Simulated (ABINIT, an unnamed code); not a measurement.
## RbBr: vibrational entropy S against temperature, fitted and tested on a withheld row

System: RbBr, 1 Rb and 1 Br in the cell, space group Pm-3m. Cell as run: a = 3.968, b = 3.968, c = 3.968 Å, angles 90.0, 90.0, 90.0°, 2 atoms.

Method: DFT LDA, scalar-relativistic, plane waves, PseudoDojo norm-conserving pseudopotentials (ABINIT 10.8.3). Settings shared by all rows: cutoff 18 Ha, 6×6×6 k-mesh, nonlocal form spherical harmonics, fixed occupations, 2×2×2 q-mesh, DOS mesh 11×11×11. Electron-phonon coupling alone, on the mass shell and without the expansion of the lattice, changes the 4.11 eV Kohn-Sham gap of RbBr (Pm-3m) by -65 meV at 0 K and by -273 meV at 300 K, in the last sum; the other sums gave -13, -37 and -47 meV at 0 K, so the value is not converged. The base run prints -1.0 GPa, mostly the error of a finite basis; the relaxation, with a smoothed cutoff, had brought the cell to rest. The cutoff lies under the value recommended for these files.

Harmonic thermodynamic functions per atom, summed over the density of states scaled to three modes an atom; melting is ignored.

The table, with one value held back:

```tsv
temperature (K)	vibrational entropy S (J/mol-atom/K)
0	0.00
50	11.22
100	25.19
200	41.54
300	51.47
400	58.58
500	64.12
600	68.65
700	?
800	75.81
900	78.74
1000	81.37
```

Choose a law, fit it, and give the withheld vibrational entropy S (temperature = 700 K).

**Law.** At high temperature the harmonic entropy is S = 3R [ln(T/θ₀) + 1] + b/T², with kθ₀ the geometric mean of ħω, so S − 3R ln T is a straight line in 1/T² (3R = 24.943 J/(mol K), T in K). Only rows from 300 K up are used. In symbols, S − 3R ln T = c0 + c1 (10⁴/T²), with vibrational entropy S in J/mol-atom/K.

**Fit.** Least squares on 7 rows: the means are 0.0399084 for 10⁴/T² and -90.8955 for S − 3R ln T; the sums about the means are Sxx = 0.00797109 and Sxy = 0.0104689. So c1 = Sxy/Sxx = 1.3134 and c0 = -90.8955 − c1 × 0.0399084 = -90.9479.

```tsv
temperature (K)	10⁴/T²	S − 3R ln T	computed	fit	computed − fit
300	0.11111	-90.8017	51.47	51.470	0.000
400	0.0625	-90.8675	58.58	58.582	-0.002
500	0.04	-90.8935	64.12	64.118	0.002
600	0.027778	-90.9112	68.65	68.650	0.000
800	0.015625	-90.9269	75.81	75.810	0.000
900	0.012346	-90.9349	78.74	78.743	-0.003
1000	0.01	-90.9329	81.37	81.368	0.002
```

The intercept is 3R (1 − ln θ₀), so θ₀ = exp(1 − c0/3R) = 104 K, or 72.4 cm⁻¹.

**Prediction.** At temperature = 700 K, 10⁴/T² = 0.020408, the fit gives S − 3R ln T = -90.9211, so the law predicts 72.485 J/mol-atom/K. The computed value is 72.49 J/mol-atom/K, within one unit of its last digit of the prediction. The row lies between fitted rows, so this is an interpolation.

Measured cost of this study's runs, whether or not they are used above (ABINIT, LDA, RbBr, 2 atoms, k-mesh 6×6×6, cutoff 18 Ha), on shared hosts:

| run | q-mesh | hardware | wall time |
| --- | --- | --- | --- |
| single point | – | 2 MPI ranks of Arm Neoverse N1 | 10 s |
| phonons by linear response | 2×2×2 | 2 MPI ranks of Arm Neoverse N1 | 5.8 min |
| phonon density of states | 2×2×2 | 1 thread of Arm Neoverse N1 | 2 s |

Each time is that of one step. Some steps read the files of earlier runs, which need not all be listed here.

[Host names and launcher messages were left out of these logs when they were recorded.]

[Logs are printed without paths, hosts, clocks, repeated set-up lines and the standing remarks that a program may print on its own settings, such as how far it seeks lower states.]

[Hosts, paths, dates, database ids (printed as entryN), source tags and the programs' standing remarks are cut or masked in the printed files.]
